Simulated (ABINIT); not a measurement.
# CaO (P6_3/mmc): a self-consistent loop beyond G0W0, cycle by cycle, part 2 of 3

Aim: iterate the self-energy on CaO (P6_3/mmc) and follow the gap from cycle to cycle.

ABINIT 10.8.3; LDA and many-body steps on it, plane waves. Known limits of the many-body steps: not at the basis limit; coarse k mesh.

So far. Step 5 (evGW0, cycle 1): Against G0W0 in ABINIT (3×3×2 mesh, 59 bands, screening to 106.1 eV, Godby-Needs plasmon pole), the gap moves by +0.311 eV. This first cycle still uses the starting levels; it takes the full correction, at all points of the mesh, and its linearised value is 4.540 eV. Step 6 (evGW0, cycle 2): Against the cycle before, the gap moves by −0.035 eV.

## (7) evGW0, cycle 3

Level of this step: evGW0 on LDA, plane waves, norm-conserving pseudopotentials (ABINIT).

run.abi reads:

```
acell 3*1.0 Angstrom
rprim 
  3.991975824494 -0.000000000024 0.000000000000
  -1.995987912227 3.457152475317 0.000000000000
  0.000000000000 0.000000000000 4.784840010000
ntypat 2
znucl 20 8
natom 4
typat 1 1 2 2
xred 
  0.333333333333 0.666666666667 0.750000000000
  0.666666666667 0.333333333333 0.250000000000
  0.333333333333 0.666666666667 0.250000000000
  0.666666666667 0.333333333333 0.750000000000
pp_dirpath "pseudos"
pseudos "Ca.upf, O.upf"
ecut 36
ngkpt 3 3 2
nshiftk 1
shiftk 0 0 0
kptopt 1
chksymbreak 0
istwfk *1
occopt 1
irdwfk 1
optdriver 4
nband 59
gwcalctyp 10
ecutsigx 36
symsigma 1
nkptgw 6
kptgw 
  0.0000000000 0.0000000000 0.0000000000
  0.3333333333 0.0000000000 0.0000000000
  0.3333333333 0.3333333333 0.0000000000
  0.0000000000 0.0000000000 0.5000000000
  0.3333333333 0.0000000000 0.5000000000
  0.3333333333 0.3333333333 0.5000000000
bdgw 
  11 28
  11 28
  11 28
  11 28
  11 28
  11 28
ecuteps 3.9
irdscr 1
ppmodel 1
irdqps 1
indata_prefix "in"
outdata_prefix "out"
tmpdata_prefix "tmp"
```

Started as:

```bash
OMP_NUM_THREADS=1 mpirun -n 8 abinit run.abi > log
```

The program printed:

```text
.Version 10.8.3 of ABINIT. v10.8.2 released Aug 2026.

 Symmetries : space group P6_3/m m c (#194); Bravais hP (primitive hexag.)
[... echo of the input left out ...]
== DATASET  1 ==================================================================
-   mpi_nproc: 8, omp_nthreads: 1 (-1 if OMP is not activated)

--- !DatasetInfo
iteration_state: {dtset: 1, }
dimensions: {natom: 4, nkpt: 6, mband: 59, nsppol: 1, nspinor: 1, nspden: 1, mpw: 4632, }
cutoff_energies: {ecut:  36.0, pawecutdg:  -1.0, }
[...]
.  kptgw no:  4; Maximum DeltaE = (  -0.005   0.000) for band index: 17
.  kptgw no:  5; Maximum DeltaE = (   0.000   0.000) for band index: 17
.  kptgw no:  6; Maximum DeltaE = (  -0.000  -0.000) for band index: 17

== END DATASET(S) ==============================================================
================================================================================

 -outvars: echo values of variables after computation  --------
           etotal      0.0000000000E+00
            nband          59
             nkpt           6
          spgroup         194
 [... the other variables as echoed above ...]

 Calculation completed.
```

Elapsed: 16 s, on 8 MPI ranks of Arm Neoverse V1, shared host; peak memory 2.2 GiB; 2.2 min of CPU time.

This step gave:

```
quasiparticle gap on the mesh                         : 4.809 eV
gap of the density functional on the mesh             : 3.023 eV
k of the valence top                                  : 0, 0, 0
k of the conduction bottom                            : 0, 0, 0
least direct quasiparticle gap on the computed points : 4.809 eV
```

Against the cycle before, the gap moves by −0.007 eV.

## (8) Screening, 3×3×2 mesh, 59 bands, screening to 106.1 eV

This step: RPA screening on LDA, plane waves, norm-conserving pseudopotentials.

run.abi reads:

```
acell 3*1.0 Angstrom
rprim 
  3.991975824494 -0.000000000024 0.000000000000
  -1.995987912227 3.457152475317 0.000000000000
  0.000000000000 0.000000000000 4.784840010000
ntypat 2
znucl 20 8
natom 4
typat 1 1 2 2
xred 
  0.333333333333 0.666666666667 0.750000000000
  0.666666666667 0.333333333333 0.250000000000
  0.333333333333 0.666666666667 0.250000000000
  0.666666666667 0.333333333333 0.750000000000
pp_dirpath "pseudos"
pseudos "Ca.upf, O.upf"
ecut 36
ngkpt 3 3 2
nshiftk 1
shiftk 0 0 0
kptopt 1
chksymbreak 0
istwfk *1
occopt 1
irdwfk 1
optdriver 3
nband 59
ecuteps 3.9
inclvkb 2
awtr 1
symchi 1
gwcalctyp 10
mbpt_sciss 2.384 eV
nqptdm 1
qptdm 
  0 0 0
indata_prefix "in"
outdata_prefix "out"
tmpdata_prefix "tmp"
```

The program printed:

```text
.Version 10.8.3 of ABINIT. v10.8.2 released Aug 2026.

 Symmetries : space group P6_3/m m c (#194); Bravais hP (primitive hexag.)
[... echo of the input left out ...]
== DATASET  1 ==================================================================
-   mpi_nproc: 8, omp_nthreads: 1 (-1 if OMP is not activated)

--- !DatasetInfo
iteration_state: {dtset: 1, }
dimensions: {natom: 4, nkpt: 6, mband: 59, nsppol: 1, nspinor: 1, nspden: 1, mpw: 4632, }
cutoff_energies: {ecut:  36.0, pawecutdg:  -1.0, }
electrons: {nelect:   3.20000000E+01, charge:   0.00000000E+00, occopt:   1.00000000E+00, tsmear:   1.00000000E-02, }

 SCREENING: Calculation of the susceptibility and dielectric matrices

 Based on a program developped by R.W. Godby, V. Olevano, G. Onida, and L. Reining.
 Incorporated in ABINIT by V. Olevano, G.-M. Rignanese, and M. Torrent.
.Using double precision arithmetic ; gwpc =  8

[... cell and pseudopotentials left out ...]
--------------------------------------------------------------------------------

 ==== K-mesh for the wavefunctions ====
 Number of points in the irreducible wedge :     6
[... list of points left out ...]
 Together with 24 symmetry operations and time-reversal symmetry
 yields    18 points in the full Brillouin Zone.

 ==== Q-mesh for the screening function ====
 Number of points in the irreducible wedge :     6
[... list of points left out ...]
 Together with 24 symmetry operations and time-reversal symmetry
 yields    18 points in the full Brillouin Zone.

 setmesh: FFT mesh size selected  =    24x   24x   36
          total number of points  =        20736

 vcoul_init : cutoff-mode = AUXILIARY_FUNCTION
 q-points for optical limit:   1
     1)      0.000010    0.000020    0.000030

 Dielectric matrix will be calculated only for some
 selected q points provided by the user through the input variables
 nqptdm and qptdm

- screening: taking advantage of time-reversal symmetry
- Maximum band index for partially occupied states nbvw = 16
- Remaining bands to be divided among processors   nbcw = 43
- Number of bands treated by each node ~5

 rdqps: reading QP wavefunctions of the previous step
        looking for file in_QPS
 file not found, 1st iteration initialized with KS eigenelements

 screening : performing a first self-consistency
 update of the energies in W by a scissor operator
 applying a scissor operator of [eV] :   2.384

 Number of electrons calculated from density =   32.0000; Expected =   32.0000
 average of density, n =  0.071809
 r_s =    1.4925
 omega_plasma =   25.8491 [eV]

 calculating chi0 at frequencies [eV] :
  1    0.000000E+00    0.000000E+00
  2    0.000000E+00    2.584910E+01

--------------------------------------------------------------------------------
  q-point number  1        q = ( 0.000000, 0.000000, 0.000000) [r.l.u.]
--------------------------------------------------------------------------------
[... chi0 elements left out ...]
 For q-point:  0.000010 0.000020 0.000030
  dielectric constant =   2.9095
  dielectric constant without local fields =   3.1808

  Average fulfillment of the sum rule on Im[epsilon] for q-point    1 :     46.59  [%]
[... wings left out ...]
== END DATASET(S) ==============================================================
================================================================================

 -outvars: echo values of variables after computation  --------
           etotal      0.0000000000E+00
            nband          59
             nkpt           6
          spgroup         194
 [... the other variables as echoed above ...]

 Calculation completed.
```

Wall time 4 s (8 MPI ranks); peak memory 1.1 GiB; 31 s of CPU time.

This step gave:

* ε∞ with local fields, on this mesh, along the program's q direction: 2.909
* the same without local fields: 3.181
* plasma frequency: 25.85 eV
* plane waves in the screening matrix: 159

This screening uses the functional's bands under a rigid shift, the mean opening of the cycle before.

## (9) Screening, 3×3×2 mesh, 59 bands, screening to 106.1 eV

This step: RPA screening on LDA from quasiparticle energies, plane waves, norm-conserving pseudopotentials.

run.abi, as its differences from that of step 8:

```diff
@@ -31,7 +31,11 @@
 symchi 1
+irdqps 1
 gwcalctyp 10
-mbpt_sciss 2.384 eV
-nqptdm 1
+nqptdm 5
 qptdm 
-  0 0 0
+  0.3333333333 0.0000000000 0.0000000000
+  0.3333333333 0.3333333333 0.0000000000
+  0.0000000000 0.0000000000 0.5000000000
+  0.3333333333 0.0000000000 0.5000000000
+  0.3333333333 0.3333333333 0.5000000000
 indata_prefix "in"
```

mrgscr.stdin reads:

```
2
merged
q0_SCR
out_SCR
1
```

Started as:

```bash
OMP_NUM_THREADS=1 mpirun -n 8 abinit run.abi > log; mrgscr < mrgscr.stdin
```

The program printed:

```text
.Version 10.8.3 of ABINIT. v10.8.2 released Aug 2026.

 Symmetries : space group P6_3/m m c (#194); Bravais hP (primitive hexag.)
[... echo of the input left out ...]
== DATASET  1 ==================================================================
-   mpi_nproc: 8, omp_nthreads: 1 (-1 if OMP is not activated)

--- !DatasetInfo
iteration_state: {dtset: 1, }
dimensions: {natom: 4, nkpt: 6, mband: 59, nsppol: 1, nspinor: 1, nspden: 1, mpw: 4632, }
cutoff_energies: {ecut:  36.0, pawecutdg:  -1.0, }
[...]
q-point number  1        q = ( 0.333333, 0.000000, 0.000000) [r.l.u.]
--------------------------------------------------------------------------------
[... chi0 elements left out ...]
  Average fulfillment of the sum rule on Im[epsilon] for q-point    2 :     59.35  [%]

--------------------------------------------------------------------------------
  q-point number  2        q = ( 0.333333, 0.333333, 0.000000) [r.l.u.]
--------------------------------------------------------------------------------
[... chi0 elements left out ...]
  Average fulfillment of the sum rule on Im[epsilon] for q-point    3 :     54.54  [%]

 [... 3 further q-points ...]
```

The job ended after 4.1 s (8 MPI ranks; peak memory 1 GiB).

This step gave:

```
plasma frequency                    : 25.85 eV
plane waves in the screening matrix : 159
```

This screening reads the quasiparticle levels of the cycle before.

## (10) evGW, cycle 1

This step: evGW on LDA, plane waves, norm-conserving pseudopotentials.

run.abi, as its differences from that of step 9:

```diff
@@ -25,12 +25,10 @@
 irdwfk 1
-optdriver 3
+optdriver 4
 nband 59
-ecuteps 3.9
-inclvkb 2
-awtr 1
-symchi 1
-irdqps 1
 gwcalctyp 10
-nqptdm 5
-qptdm 
+ecutsigx 36
+symsigma 1
+nkptgw 6
+kptgw 
+  0.0000000000 0.0000000000 0.0000000000
   0.3333333333 0.0000000000 0.0000000000
@@ -40,2 +38,13 @@
   0.3333333333 0.3333333333 0.5000000000
+bdgw 
+  11 28
+  11 28
+  11 28
+  11 28
+  11 28
+  11 28
+ecuteps 3.9
+irdscr 1
+ppmodel 1
+irdqps 1
 indata_prefix "in"
```

Started as:

```bash
OMP_NUM_THREADS=1 mpirun -n 8 abinit run.abi > log
```

The program printed:

```text
.Version 10.8.3 of ABINIT. v10.8.2 released Aug 2026.

 Symmetries : space group P6_3/m m c (#194); Bravais hP (primitive hexag.)
[... echo of the input left out ...]
== DATASET  1 ==================================================================
-   mpi_nproc: 8, omp_nthreads: 1 (-1 if OMP is not activated)

--- !DatasetInfo
iteration_state: {dtset: 1, }
dimensions: {natom: 4, nkpt: 6, mband: 59, nsppol: 1, nspinor: 1, nspden: 1, mpw: 4632, }
cutoff_energies: {ecut:  36.0, pawecutdg:  -1.0, }
[...]
.  kptgw no:  4; Maximum DeltaE = (  -0.335  -0.000) for band index: 13
.  kptgw no:  5; Maximum DeltaE = (   0.242   0.000) for band index: 17
.  kptgw no:  6; Maximum DeltaE = (   0.242  -0.000) for band index: 17

== END DATASET(S) ==============================================================
================================================================================

 -outvars: echo values of variables after computation  --------
           etotal      0.0000000000E+00
            nband          59
             nkpt           6
          spgroup         194
 [... the other variables as echoed above ...]

 Calculation completed.
```

It took 16 s on 8 MPI ranks; peak memory 2.2 GiB.

Numbers from this step:

```yaml
quasiparticle_gap_on_the_mesh: 5.446 eV
gap_of_the_density_functional_on_the_mesh: 3.023 eV
k_of_the_valence_top: 0, 0, 0
k_of_the_conduction_bottom: 0, 0, 0
least_direct_quasiparticle_gap_on_the_computed_points: 5.446 eV
```

Against G0W0 in ABINIT (3×3×2 mesh, 59 bands, screening to 106.1 eV, Godby-Needs plasmon pole), the gap moves by +0.906 eV.

## (11) Screening, 3×3×2 mesh, 59 bands, screening to 106.1 eV

This step: RPA screening on LDA, plane waves, norm-conserving pseudopotentials.

run.abi reads:

```
acell 3*1.0 Angstrom
rprim 
  3.991975824494 -0.000000000024 0.000000000000
  -1.995987912227 3.457152475317 0.000000000000
  0.000000000000 0.000000000000 4.784840010000
ntypat 2
znucl 20 8
natom 4
typat 1 1 2 2
xred 
  0.333333333333 0.666666666667 0.750000000000
  0.666666666667 0.333333333333 0.250000000000
  0.333333333333 0.666666666667 0.250000000000
  0.666666666667 0.333333333333 0.750000000000
pp_dirpath "pseudos"
pseudos "Ca.upf, O.upf"
ecut 36
ngkpt 3 3 2
nshiftk 1
shiftk 0 0 0
kptopt 1
chksymbreak 0
istwfk *1
occopt 1
irdwfk 1
optdriver 3
nband 59
ecuteps 3.9
inclvkb 2
awtr 1
symchi 1
gwcalctyp 10
mbpt_sciss 3.047 eV
nqptdm 1
qptdm 
  0 0 0
indata_prefix "in"
outdata_prefix "out"
tmpdata_prefix "tmp"
```

The program printed:

```text
.Version 10.8.3 of ABINIT. v10.8.2 released Aug 2026.

 Symmetries : space group P6_3/m m c (#194); Bravais hP (primitive hexag.)
[... echo of the input left out ...]
== DATASET  1 ==================================================================
-   mpi_nproc: 8, omp_nthreads: 1 (-1 if OMP is not activated)

--- !DatasetInfo
iteration_state: {dtset: 1, }
dimensions: {natom: 4, nkpt: 6, mband: 59, nsppol: 1, nspinor: 1, nspden: 1, mpw: 4632, }
cutoff_energies: {ecut:  36.0, pawecutdg:  -1.0, }
[...]
[... chi0 elements left out ...]
 For q-point:  0.000010 0.000020 0.000030
  dielectric constant =   2.8045
  dielectric constant without local fields =   3.0562

  Average fulfillment of the sum rule on Im[epsilon] for q-point    1 :     47.69  [%]
[... wings left out ...]
== END DATASET(S) ==============================================================
================================================================================

 -outvars: echo values of variables after computation  --------
           etotal      0.0000000000E+00
            nband          59
             nkpt           6
          spgroup         194
 [... the other variables as echoed above ...]

 Calculation completed.
```

Run time: 4 s. Hardware: 8 MPI ranks; peak memory 1.1 GiB; 31 s of CPU time.

Numbers from this step:

```yaml
eps_infinity_with_local_fields_on_this_mesh_along_the_program_s_q_direction: 2.804
the_same_without_local_fields: 3.056
plasma_frequency: 25.85 eV
plane_waves_in_the_screening_matrix: 159
```

This screening uses the functional's bands under a rigid shift, the mean opening of the cycle before.

## (12) Screening, 3×3×2 mesh, 59 bands, screening to 106.1 eV

This step: RPA screening on LDA from quasiparticle energies, plane waves, norm-conserving pseudopotentials.

run.abi, as its differences from that of step 11:

```diff
@@ -31,7 +31,11 @@
 symchi 1
+irdqps 1
 gwcalctyp 10
-mbpt_sciss 3.047 eV
-nqptdm 1
+nqptdm 5
 qptdm 
-  0 0 0
+  0.3333333333 0.0000000000 0.0000000000
+  0.3333333333 0.3333333333 0.0000000000
+  0.0000000000 0.0000000000 0.5000000000
+  0.3333333333 0.0000000000 0.5000000000
+  0.3333333333 0.3333333333 0.5000000000
 indata_prefix "in"
```

mrgscr.stdin is that of step 9.

Started as:

```bash
OMP_NUM_THREADS=1 mpirun -n 8 abinit run.abi > log; mrgscr < mrgscr.stdin
```

The program printed:

```text
.Version 10.8.3 of ABINIT. v10.8.2 released Aug 2026.

 Symmetries : space group P6_3/m m c (#194); Bravais hP (primitive hexag.)
[... echo of the input left out ...]
== DATASET  1 ==================================================================
-   mpi_nproc: 8, omp_nthreads: 1 (-1 if OMP is not activated)

--- !DatasetInfo
iteration_state: {dtset: 1, }
dimensions: {natom: 4, nkpt: 6, mband: 59, nsppol: 1, nspinor: 1, nspden: 1, mpw: 4632, }
cutoff_energies: {ecut:  36.0, pawecutdg:  -1.0, }
[...]
q-point number  1        q = ( 0.333333, 0.000000, 0.000000) [r.l.u.]
--------------------------------------------------------------------------------
[... chi0 elements left out ...]
  Average fulfillment of the sum rule on Im[epsilon] for q-point    2 :     60.55  [%]

--------------------------------------------------------------------------------
  q-point number  2        q = ( 0.333333, 0.333333, 0.000000) [r.l.u.]
--------------------------------------------------------------------------------
[... chi0 elements left out ...]
  Average fulfillment of the sum rule on Im[epsilon] for q-point    3 :     55.46  [%]

 [... 3 further q-points ...]
```

Elapsed: 4.1 s, on 8 MPI ranks; peak memory 1 GiB; 32 s of CPU time.

Numbers from this step:

```yaml
plasma_frequency: 25.85 eV
plane_waves_in_the_screening_matrix: 159
```

This screening reads the quasiparticle levels of the cycle before.

## (13) evGW, cycle 2

This step: evGW on LDA, plane waves, norm-conserving pseudopotentials.

run.abi, as its differences from that of step 12:

```diff
@@ -25,12 +25,10 @@
 irdwfk 1
-optdriver 3
+optdriver 4
 nband 59
-ecuteps 3.9
-inclvkb 2
-awtr 1
-symchi 1
-irdqps 1
 gwcalctyp 10
-nqptdm 5
-qptdm 
+ecutsigx 36
+symsigma 1
+nkptgw 6
+kptgw 
+  0.0000000000 0.0000000000 0.0000000000
   0.3333333333 0.0000000000 0.0000000000
@@ -40,2 +38,13 @@
   0.3333333333 0.3333333333 0.5000000000
+bdgw 
+  11 28
+  11 28
+  11 28
+  11 28
+  11 28
+  11 28
+ecuteps 3.9
+irdscr 1
+ppmodel 1
+irdqps 1
 indata_prefix "in"
```

Started as:

```bash
OMP_NUM_THREADS=1 mpirun -n 8 abinit run.abi > log
```

The program printed:

```text
.Version 10.8.3 of ABINIT. v10.8.2 released Aug 2026.

 Symmetries : space group P6_3/m m c (#194); Bravais hP (primitive hexag.)
[... echo of the input left out ...]
== DATASET  1 ==================================================================
-   mpi_nproc: 8, omp_nthreads: 1 (-1 if OMP is not activated)

--- !DatasetInfo
iteration_state: {dtset: 1, }
dimensions: {natom: 4, nkpt: 6, mband: 59, nsppol: 1, nspinor: 1, nspden: 1, mpw: 4632, }
cutoff_energies: {ecut:  36.0, pawecutdg:  -1.0, }
[...]
.  kptgw no:  4; Maximum DeltaE = (   0.053   0.000) for band index:  1
.  kptgw no:  5; Maximum DeltaE = (  -0.052  -0.000) for band index: 13
.  kptgw no:  6; Maximum DeltaE = (   0.051   0.000) for band index:  1

== END DATASET(S) ==============================================================
================================================================================

 -outvars: echo values of variables after computation  --------
           etotal      0.0000000000E+00
            nband          59
             nkpt           6
          spgroup         194
 [... the other variables as echoed above ...]

 Calculation completed.
```

Elapsed: 16 s, on 8 MPI ranks; peak memory 2.2 GiB; 2.2 min of CPU time.

Numbers from this step:

- quasiparticle gap on the mesh: 5.550 eV
- gap of the density functional on the mesh: 3.023 eV
- k of the valence top: 0, 0, 0
- k of the conduction bottom: 0, 0, 0
- least direct quasiparticle gap on the computed points: 5.550 eV

Against the cycle before, the gap moves by +0.104 eV.

## (14) Screening, 3×3×2 mesh, 59 bands, screening to 106.1 eV

This step: RPA screening on LDA, plane waves, norm-conserving pseudopotentials.

run.abi reads:

```
acell 3*1.0 Angstrom
rprim 
  3.991975824494 -0.000000000024 0.000000000000
  -1.995987912227 3.457152475317 0.000000000000
  0.000000000000 0.000000000000 4.784840010000
ntypat 2
znucl 20 8
natom 4
typat 1 1 2 2
xred 
  0.333333333333 0.666666666667 0.750000000000
  0.666666666667 0.333333333333 0.250000000000
  0.333333333333 0.666666666667 0.250000000000
  0.666666666667 0.333333333333 0.750000000000
pp_dirpath "pseudos"
pseudos "Ca.upf, O.upf"
ecut 36
ngkpt 3 3 2
nshiftk 1
shiftk 0 0 0
kptopt 1
chksymbreak 0
istwfk *1
occopt 1
irdwfk 1
optdriver 3
nband 59
ecuteps 3.9
inclvkb 2
awtr 1
symchi 1
gwcalctyp 10
mbpt_sciss 3.152 eV
nqptdm 1
qptdm 
  0 0 0
indata_prefix "in"
outdata_prefix "out"
tmpdata_prefix "tmp"
```

The program printed:

```text
.Version 10.8.3 of ABINIT. v10.8.2 released Aug 2026.

 Symmetries : space group P6_3/m m c (#194); Bravais hP (primitive hexag.)
[... echo of the input left out ...]
== DATASET  1 ==================================================================
-   mpi_nproc: 8, omp_nthreads: 1 (-1 if OMP is not activated)

--- !DatasetInfo
iteration_state: {dtset: 1, }
dimensions: {natom: 4, nkpt: 6, mband: 59, nsppol: 1, nspinor: 1, nspden: 1, mpw: 4632, }
cutoff_energies: {ecut:  36.0, pawecutdg:  -1.0, }
[...]
[... chi0 elements left out ...]
 For q-point:  0.000010 0.000020 0.000030
  dielectric constant =   2.7891
  dielectric constant without local fields =   3.0379

  Average fulfillment of the sum rule on Im[epsilon] for q-point    1 :     47.86  [%]
[... wings left out ...]
== END DATASET(S) ==============================================================
================================================================================

 -outvars: echo values of variables after computation  --------
           etotal      0.0000000000E+00
            nband          59
             nkpt           6
          spgroup         194
 [... the other variables as echoed above ...]

 Calculation completed.
```

It took 4 s on 8 MPI ranks; peak memory 1.1 GiB.

This step gave:

- ε∞ with local fields, on this mesh, along the program's q direction: 2.789
- the same without local fields: 3.038
- plasma frequency: 25.85 eV
- plane waves in the screening matrix: 159

This screening uses the functional's bands under a rigid shift, the mean opening of the cycle before.

(Continued in part 3 of 3.)

[Paths, hosts, dates, memory and timing lines, banners, echoed tables and standing remarks are left out of the program output.]

[Logs are printed without paths, hosts, clocks, repeated set-up lines and the standing remarks that a program may print on its own settings, such as how far it seeks lower states.]

[Runs of the session that timed out or met a known fault of the program may be left out.]

[Hosts, paths, dates, database ids (printed as entryN), source tags and the programs' standing remarks are cut or masked in the printed files.]

[G0W0 gaps are taken among the corrected bands and points alone; a level outside them can change the order at an edge.]

[Where the unnamed code stands beside ABINIT at settings called matched, ABINIT's density can come from a denser mesh and the files from another edition; pairs whose starting gaps differed by over 0.03 eV were left out, so agreement reads better than it is.]
